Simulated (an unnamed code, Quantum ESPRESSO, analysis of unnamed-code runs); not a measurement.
**BAs (F-43m): cell and dielectric tensors by ph.x**

Aim: the relaxed cell of BAs (F-43m) and its electronic and static dielectric tensors, which screen a charged defect from its periodic copies.

Main program and level: Quantum ESPRESSO 7.5; Quantum ESPRESSO plane-wave DFT, PBEsol, GBRV 1.5 PBEsol potentials.

## Step 1: The structure

Symmetry: F-43m, No. 216, cubic system. Conventional cell: a = 4.770 Å, b = 4.770 Å, c = 4.770 Å, α = 90.00°, β = 90.00°, γ = 90.00°. B has 4 As at 2.07 Å nearest. Nearest to As lie 4 B at 2.07 Å. Farther neighbours are not listed.

## Step 2: Relaxing cell and atoms

Linear response needs a structure at rest, so cell and atoms are relaxed first, and a last SCF run takes the basis of the final cell.

pw.in reads:

```
&CONTROL
  calculation = 'vc-relax'
  prefix = 'pwscf'
  outdir = './tmp'
  pseudo_dir = './pseudo'
  tprnfor = .true.
  tstress = .true.
  disk_io = 'low'
  nstep = 70
  forc_conv_thr = 0.00019
  etot_conv_thr = 0.0001
/
&SYSTEM
  ibrav = 0
  nat = 2
  ntyp = 2
  ecutwfc = 40
  ecutrho = 324
  nbnd = 8
  occupations = 'fixed'
/
&ELECTRONS
  conv_thr = 2d-09
  electron_maxstep = 100
  mixing_beta = 0.5
/
&IONS
  ion_dynamics = 'bfgs'
/
&CELL
  press_conv_thr = 0.3
/
ATOMIC_SPECIES
B     10.8100 b_pbesol_v1.4.uspp.F.UPF
As    74.9216 as_pbesol_v1.uspp.F.UPF
CELL_PARAMETERS angstrom
   0.0000000000    2.3850000000    2.3850000000
   2.3850000000    0.0000000000    2.3850000000
   2.3850000000    2.3850000000    0.0000000000
ATOMIC_POSITIONS crystal
B      0.0000000000    0.0000000000    0.0000000000
As     0.2500000000    0.2500000000    0.2500000000
K_POINTS automatic
9 9 9 0 0 0
```

Run with:

```
$ OMP_NUM_THREADS=1 mpirun -n 4 pw.x -nk 4 -in pw.in > pw.out
```

The program printed:

```text
[shortened: banners, details of potentials and solvers, and blank lines are left out]
     Message from routine setup:
     using ibrav=0 with symmetry is DISCOURAGED, use correct ibrav instead
     K-points division:     npool     =       4
     G-vector sticks info
     bravais-lattice index     =            0
     lattice parameter (alat)  =       6.3739  a.u.
     unit-cell volume          =     183.1014 (a.u.)^3
     number of atoms/cell      =            2
     number of atomic types    =            2
     number of electrons       =         8.00
     number of Kohn-Sham states=            8
     kinetic-energy cutoff     =      40.0000  Ry
     charge density cutoff     =     324.0000  Ry
     scf convergence threshold =      2.0E-09
     mixing beta               =       0.5000
     number of iterations used =            8  plain     mixing
     energy convergence thresh.=      1.0E-04
     force convergence thresh. =      1.9E-04
     press convergence thresh. =      3.0E-01
     Exchange-correlation= SLA  PW   PSX  PSC
                           (   1   4  10   8   0   0   0)
     nstep                     =           70
     crystal axes: (cart. coord. in units of alat)
               a(1) = (   0.000000   0.707107   0.707107 )
               a(2) = (   0.707107   0.000000   0.707107 )
               a(3) = (   0.707107   0.707107   0.000000 )
     PseudoPot. # 1 for B  read from file:
     b_pbesol_v1.4.uspp.F.UPF
     Pseudo is Ultrasoft + core correction, Zval =  3.0
     PseudoPot. # 2 for As read from file:
     as_pbesol_v1.uspp.F.UPF
     Pseudo is Ultrasoft + core correction, Zval =  5.0
[...]
atomic species   valence    mass     pseudopotential
     B                 3.00    10.81000     B ( 1.00)
     As                5.00    74.92160     As( 1.00)
     24 Sym. Ops. (no inversion) found
     site n.     atom                  positions (alat units)
         1        B      tau(   1) = (   0.0000000   0.0000000   0.0000000  )
         2        As     tau(   2) = (   0.3535534   0.3535534   0.3535534  )
     number of k points=    35
                       cart. coord. in units 2pi/alat
        k(    1) = (   0.0000000   0.0000000   0.0000000), wk =   0.0027435
        k(    2) = (   0.0785674   0.0785674  -0.0785674), wk =   0.0219479
[...]
Dense  grid:    18053 G-vectors     FFT dimensions: (  40,  40,  40)
     Smooth grid:     6231 G-vectors     FFT dimensions: (  25,  25,  25)
     starting charge       7.9995, renormalised to       8.0000
     Self-consistent Calculation
     iteration #  1     ecut=    40.00 Ry     beta= 0.50
     total energy              =     -46.31621267 Ry
     estimated scf accuracy    <       0.14381477 Ry
     iteration #  2     ecut=    40.00 Ry     beta= 0.50
[...]
total energy              =     -46.34276420 Ry
     estimated scf accuracy    <          2.8E-09 Ry
     iteration #  8     ecut=    40.00 Ry     beta= 0.50
[...]
k = 0.0000 0.0000 0.0000 (   749 PWs)   bands (ev):
    -6.8540   8.6226   8.6226   8.6226  11.8889  11.8889  11.8889  13.4166
          k = 0.0786 0.0786-0.0786 (   785 PWs)   bands (ev):
    -6.6503   6.9632   8.2576   8.2576  12.0375  12.3718  12.3718  14.4592
     [... the bands of further k-points are left out ...]
     highest occupied, lowest unoccupied level (ev):     8.6226    9.7417
!    total energy              =     -46.34276420 Ry
     estimated scf accuracy    <          2.5E-11 Ry
[...]
convergence has been achieved in   8 iterations
     Forces acting on atoms (cartesian axes, Ry/au):
     atom    1 type  1   force =    -0.00000000    0.00000000   -0.00000000
     atom    2 type  2   force =    -0.00000000   -0.00000000    0.00000000
     Total force =     0.000000     Total SCF correction =     0.000000
          total   stress  (Ry/bohr**3)                   (kbar)     P=        9.43
   0.00006409  -0.00000000   0.00000000            9.43       -0.00        0.00
  -0.00000000   0.00006409   0.00000000           -0.00        9.43        0.00
[...]
number of scf cycles    =   1
     number of bfgs steps    =   0
     enthalpy           new  =     -46.3427642042 Ry
     new trust radius        =       0.0043364490 bohr
[...]
new unit-cell volume =    183.98303 a.u.^3 (    27.26347 Ang^3 )
[...]
CELL_PARAMETERS (angstrom)
   0.000000000   2.388821613   2.388821613
   2.388821613   0.000000000   2.388821613
[...]
ATOMIC_POSITIONS (crystal)
B                0.0000000000       -0.0000000000        0.0000000000
As               0.2500000000        0.2500000000        0.2500000000
[...]
Self-consistent Calculation
[...]
k = 0.0000 0.0000 0.0000 (   749 PWs)   bands (ev):
[...]
k = 0.0784 0.0784-0.0784 (   785 PWs)   bands (ev):
[...]
[... the bands of further k-points are left out ...]
     highest occupied, lowest unoccupied level (ev):     8.5338    9.6601
!    total energy              =     -46.34280277 Ry
[...]
convergence has been achieved in   5 iterations
     Forces acting on atoms (cartesian axes, Ry/au):
[...]
Total force =     0.000000     Total SCF correction =     0.000000
          total   stress  (Ry/bohr**3)                   (kbar)     P=        0.02
[...]
bfgs converged in   3 scf cycles and   2 bfgs steps
[...]
End of BFGS Geometry Optimization
     Final enthalpy           =     -46.3428027655 Ry
[...]
new unit-cell volume =    184.30880 a.u.^3 (    27.31175 Ang^3 )
[...]
CELL_PARAMETERS (angstrom)
[...]
ATOMIC_POSITIONS (crystal)
[...]
Self-consistent Calculation
[...]
End of self-consistent calculation
          k = 0.0000 0.0000 0.0000 (   749 PWs)   bands (ev):
    -6.8826   8.5338   8.5338   8.5338  11.7916  11.7916  11.7916  13.2429
          k = 0.0784 0.0784-0.0784 (   785 PWs)   bands (ev):
    -6.6802   6.8794   8.1715   8.1715  11.9248  12.2711  12.2711  14.3018
     [... the bands of further k-points are left out ...]
     highest occupied, lowest unoccupied level (ev):     8.5338    9.6600
!    total energy              =     -46.34280709 Ry
[...]
The total energy is the sum of the following terms:
     one-electron contribution =       6.62684869 Ry
     hartree contribution      =       1.23155931 Ry
     xc contribution           =     -34.28222987 Ry
     ewald contribution        =     -19.91898522 Ry
     convergence has been achieved in   9 iterations
     Forces acting on atoms (cartesian axes, Ry/au):
     atom    1 type  1   force =    -0.00000000    0.00000000   -0.00000000
     atom    2 type  2   force =    -0.00000000    0.00000000    0.00000000
     Total force =     0.000000     Total SCF correction =     0.000000
          total   stress  (Ry/bohr**3)                   (kbar)     P=        0.04
   0.00000024  -0.00000000   0.00000000            0.04       -0.00        0.00
  -0.00000000   0.00000024  -0.00000000           -0.00        0.04       -0.00
[...]
JOB DONE.
```

Wall time 4.7 s (4 MPI ranks of AMD EPYC 9R14 (Zen 4), shared host); peak memory 0.32 GiB; 17 s of CPU time.

The volume goes from 27.13 to 27.31 Å³, a change of 0.7 %.

## Step 3: Response to a field and to displacements

After an SCF run on the relaxed cell, ph.x solves the response to a uniform field (electronic tensor, Born charges) and to each displacement at the zone centre; dynmat.x imposes the sum rule and adds the polar modes' share, which gives the static tensor.

pw.in reads:

```
&CONTROL
  calculation = 'scf'
  prefix = 'pwscf'
  outdir = './tmp'
  pseudo_dir = './pseudo'
  tprnfor = .true.
  disk_io = 'low'
/
&SYSTEM
  ibrav = 0
  nat = 2
  ntyp = 2
  ecutwfc = 40
  ecutrho = 324
  nbnd = 8
  occupations = 'fixed'
/
&ELECTRONS
  conv_thr = 2d-09
  electron_maxstep = 100
  mixing_beta = 0.5
/
ATOMIC_SPECIES
B     10.8100 b_pbesol_v1.4.uspp.F.UPF
As    74.9216 as_pbesol_v1.uspp.F.UPF
CELL_PARAMETERS angstrom
   0.0000000000    2.3902307267    2.3902307267
   2.3902307267    0.0000000000    2.3902307267
   2.3902307267    2.3902307267    0.0000000000
ATOMIC_POSITIONS crystal
B      0.0000000000    0.0000000000    0.0000000000
As     0.2500000000    0.2500000000    0.2500000000
K_POINTS automatic
8 8 8 0 0 0
```

ph.in reads:

```
dielectric tensors
&INPUTPH
  prefix = 'pwscf'
  outdir = './tmp'
  tr2_ph = 1d-15
  epsil = .true.
  trans = .true.
  fildyn = 'dyn'
  alpha_mix(1) = 0.5
/
0.0 0.0 0.0
```

dynmat.in reads:

```
&INPUT
  fildyn = 'dyn'
  asr = 'crystal'
  lperm = .true.
/
```

Run with:

```
$ OMP_NUM_THREADS=1 mpirun -n 4 pw.x -nk 4 -in pw.in > pw.out
$ OMP_NUM_THREADS=1 mpirun -n 4 ph.x -nk 4 -in ph.in > ph.out
$ OMP_NUM_THREADS=1 dynmat.x -in dynmat.in > dynmat.out
```

The program printed:

```text
[shortened: banners, details of potentials and solvers, and blank lines are left out]
[banner, memory and clock lines left out]
     ./tmp/pwscf.save/
     IMPORTANT: XC functional enforced from input :
     Exchange-correlation= PBESOL
                           (   1   4  10   8   0   0   0)
     Any further DFT definition will be discarded
     Please, verify this is what you really want
     G-vector sticks info
     Number and degeneracy of irreps per q-point
       N         xq(1)         xq(2)         xq(3)   N irreps
       1   0.000000000   0.000000000   0.000000000       2
        3   3
     Calculation of q =    0.0000000   0.0000000   0.0000000
     dielectric tensors
     bravais-lattice index     =            0
     lattice parameter (alat)  =       6.3878  a.u.
     unit-cell volume          =     184.3088 (a.u.)^3
     number of atoms/cell      =            2
     number of atomic types    =            2
     kinetic-energy cut-off    =      40.0000  Ry
     charge density cut-off    =     324.0000  Ry
     convergence threshold     =      1.0E-15
     beta                      =       0.5000
     number of iterations used =            4
     Exchange-correlation= PBESOL
                           (   1   4  10   8   0   0   0)
     crystal axes: (cart. coord. in units of alat)
               a(1) = (  0.0000  0.7071  0.7071 )
               a(2) = (  0.7071  0.0000  0.7071 )
               a(3) = (  0.7071  0.7071  0.0000 )
     Atoms inside the unit cell:
     site n.  atom      mass           positions (alat units)
        1  B      10.8100   tau(    1) = (    0.00000    0.00000    0.00000  )
        2  As     74.9216   tau(    2) = (    0.35355    0.35355    0.35355  )
     Computing dynamical matrix for
                    q = (   0.0000000   0.0000000   0.0000000 )
     25 Sym.Ops. (with q -> -q+G )
     G cutoff =  334.8827  (  18149 G-vectors)     FFT grid: ( 40, 40, 40)
     G cutoff =  165.3742  (   6231 G-vectors)  smooth grid: ( 25, 25, 25)
     number of k points=    29
                       cart. coord. in units 2pi/alat
        k(    1) = (   0.0000000   0.0000000   0.0000000), wk =   0.0039062
        k(    2) = (   0.0883883   0.0883883  -0.0883883), wk =   0.0312500
[...]
PseudoPot. # 1 for B  read from file:
     b_pbesol_v1.4.uspp.F.UPF
     Pseudo is Ultrasoft + core correction, Zval =  3.0
     PseudoPot. # 2 for As read from file:
     as_pbesol_v1.uspp.F.UPF
     Pseudo is Ultrasoft + core correction, Zval =  5.0
[...]
Mode symmetry, T_d (-43m)  point group:
     Electric field:
     Dielectric constant
     Born effective charges as d Force / d E
     Atomic displacements:
     There are    2 irreducible representations
     Representation     1      3 modes -  To be done
     Representation     2      3 modes -  To be done
     Alpha used in Ewald sum =   2.8000
     Electric Fields Calculation
      thresh= 1.000E-02 alpha_mix =  0.500 |ddv_scf|^2 =  7.642E-08
      thresh= 2.764E-05 alpha_mix =  0.500 |ddv_scf|^2 =  6.094E-09
      thresh= 7.807E-06 alpha_mix =  0.500 |ddv_scf|^2 =  2.981E-10
      thresh= 1.726E-06 alpha_mix =  0.500 |ddv_scf|^2 =  1.704E-12
      thresh= 1.305E-07 alpha_mix =  0.500 |ddv_scf|^2 =  1.018E-13
      thresh= 3.190E-08 alpha_mix =  0.500 |ddv_scf|^2 =  1.757E-15
      thresh= 4.192E-09 alpha_mix =  0.500 |ddv_scf|^2 =  2.646E-17
     End of electric fields calculation
          Dielectric constant in cartesian axis
          (      10.317761819       0.000000000       0.000000000 )
          (      -0.000000000      10.317761819      -0.000000000 )
          (       0.000000000      -0.000000000      10.317761819 )
          Effective charges (d Force / dE) in cartesian axis without acoustic sum rule applied (asr)
           atom    1  B     Mean Z*:       -0.52343
      Ex  (       -0.52343       -0.00000       -0.00000 )
      Ey  (       -0.00000       -0.52343        0.00000 )
      Ez  (       -0.00000        0.00000       -0.52343 )
           atom    2  As    Mean Z*:        0.43217
      Ex  (        0.43217       -0.00000       -0.00000 )
      Ey  (       -0.00000        0.43217        0.00000 )
      Ez  (       -0.00000        0.00000        0.43217 )
          Effective charges Sum: Mean:       -0.09126
             -0.09126       -0.00000       -0.00000
             -0.00000       -0.09126        0.00000
[...]
Effective charges (d Force / dE) in cartesian axis with asr applied:
           atom    1  B     Mean Z*:       -0.47780
      E*x (       -0.47780        0.00000        0.00000 )
      E*y (       -0.00000       -0.47780        0.00000 )
      E*z (        0.00000       -0.00000       -0.47780 )
           atom    2  As    Mean Z*:        0.47780
      E*x (        0.47780       -0.00000       -0.00000 )
      E*y (        0.00000        0.47780       -0.00000 )
      E*z (       -0.00000        0.00000        0.47780 )
     Representation #   1 modes #   1   2   3
     Self-consistent Calculation
[...]
Self-consistent Calculation
      thresh= 1.000E-02 alpha_mix =  0.500 |ddv_scf|^2 =  3.084E-08
      thresh= 1.756E-05 alpha_mix =  0.500 |ddv_scf|^2 =  3.520E-09
      thresh= 5.933E-06 alpha_mix =  0.500 |ddv_scf|^2 =  1.745E-10
      thresh= 1.321E-06 alpha_mix =  0.500 |ddv_scf|^2 =  3.819E-13
      thresh= 6.180E-08 alpha_mix =  0.500 |ddv_scf|^2 =  1.164E-14
      thresh= 1.079E-08 alpha_mix =  0.500 |ddv_scf|^2 =  9.292E-16
     End of self-consistent calculation
     Convergence has been achieved
     Number of q in the star =    1
     List of q in the star:
          1   0.000000000   0.000000000   0.000000000
          Dielectric constant in cartesian axis
          (      10.317761819       0.000000000       0.000000000 )
          (      -0.000000000      10.317761819      -0.000000000 )
          (       0.000000000      -0.000000000      10.317761819 )
          Effective charges (d Force / dE) in cartesian axis without acoustic sum rule applied (asr)
           atom    1  B     Mean Z*:       -0.52343
      Ex  (       -0.52343       -0.00000       -0.00000 )
      Ey  (       -0.00000       -0.52343        0.00000 )
      Ez  (       -0.00000        0.00000       -0.52343 )
           atom    2  As    Mean Z*:        0.43217
      Ex  (        0.43217       -0.00000       -0.00000 )
      Ey  (       -0.00000        0.43217        0.00000 )
      Ez  (       -0.00000        0.00000        0.43217 )
          Effective charges Sum: Mean:       -0.09126
             -0.09126       -0.00000       -0.00000
             -0.00000       -0.09126        0.00000
[...]
Effective charges (d Force / dE) in cartesian axis with asr applied:
           atom    1  B     Mean Z*:       -0.47780
      E*x (       -0.47780        0.00000        0.00000 )
      E*y (       -0.00000       -0.47780        0.00000 )
      E*z (        0.00000       -0.00000       -0.47780 )
           atom    2  As    Mean Z*:        0.47780
      E*x (        0.47780       -0.00000       -0.00000 )
      E*y (        0.00000        0.47780       -0.00000 )
      E*z (       -0.00000        0.00000        0.47780 )
     Diagonalizing the dynamical matrix
     q = (    0.000000000   0.000000000   0.000000000 )
 **************************************************************************
     freq (    1) =      -0.471114 [THz] =     -15.714675 [cm-1]
     freq (    2) =      -0.471114 [THz] =     -15.714675 [cm-1]
     freq (    3) =      -0.471114 [THz] =     -15.714675 [cm-1]
     freq (    4) =      20.765021 [THz] =     692.646558 [cm-1]
     freq (    5) =      20.765021 [THz] =     692.646558 [cm-1]
     freq (    6) =      20.765021 [THz] =     692.646558 [cm-1]
 **************************************************************************
     Mode symmetry, T_d (-43m)  point group:
     freq (   1-   3) =        -15.7  [cm-1]   --> T_2  G_15 P_4   I+R
     freq (   4-   6) =        692.6  [cm-1]   --> T_2  G_15 P_4   I+R
     INITIALIZATION:
     DIELECTRIC CONSTANT AND EFFECTIVE CHARGES:
     DYNAMICAL MATRIX:
      Additional routines
```

The job ended after 14 s (4 MPI ranks; peak memory 0.4 GiB; 52 s of CPU time).

dynmat.x ends with

```
# mode   [cm-1]    [THz]      IR
    1     -0.00   -0.0000    0.0000
    2      0.00    0.0000    0.0000
    3      0.00    0.0000    0.0000
    4    692.77   20.7686    0.5575
    5    692.77   20.7686    0.5575
    6    692.77   20.7686    0.5575

Electronic dielectric permittivity tensor (relative, adimensional)
        10.317762   -0.000000    0.000000
         0.000000   10.317762   -0.000000
         0.000000   -0.000000   10.317762

 ... with zone-center polar mode contributions
        10.408481   -0.000000    0.000000
        -0.000000   10.408481   -0.000000
         0.000000   -0.000000   10.408481
```

Electronic dielectric tensor:

```
10.32  0.00  0.00
 0.00 10.32  0.00
 0.00  0.00 10.32
```

Static dielectric tensor:

```
10.41  0.00  0.00
 0.00 10.41  0.00
 0.00  0.00 10.41
```

Optical modes at the zone centre without the long-range field (cm⁻¹): 693, 693, 693.

## Step 4: Results

* electronic dielectric constant, mean: 10.32
* static dielectric constant, mean: 10.41
* lowest optical mode: 693 cm⁻¹
* highest optical mode without the long-range field: 693 cm⁻¹

In words: The electrons alone screen by 10.32 on average and the ions raise this to 10.41, so the ions give 1 % of the static constant. All optical modes are real, so the cell is stable against zone-centre distortions; other wavevectors weren't tested. Before the sum rule the lowest modes stood at -16 cm⁻¹, a measure of the numerical error of soft modes. A semilocal functional tends to give too large an electronic constant, the mesh wasn't converged for it, and all is harmonic and at 0 K.

[Logs are printed without paths, hosts, clocks, repeated set-up lines and the standing remarks that a program may print on its own settings, such as how far it seeks lower states.]

[Hosts, paths, dates, database ids (printed as entryN), source tags and the programs' standing remarks are cut or masked in the printed files.]
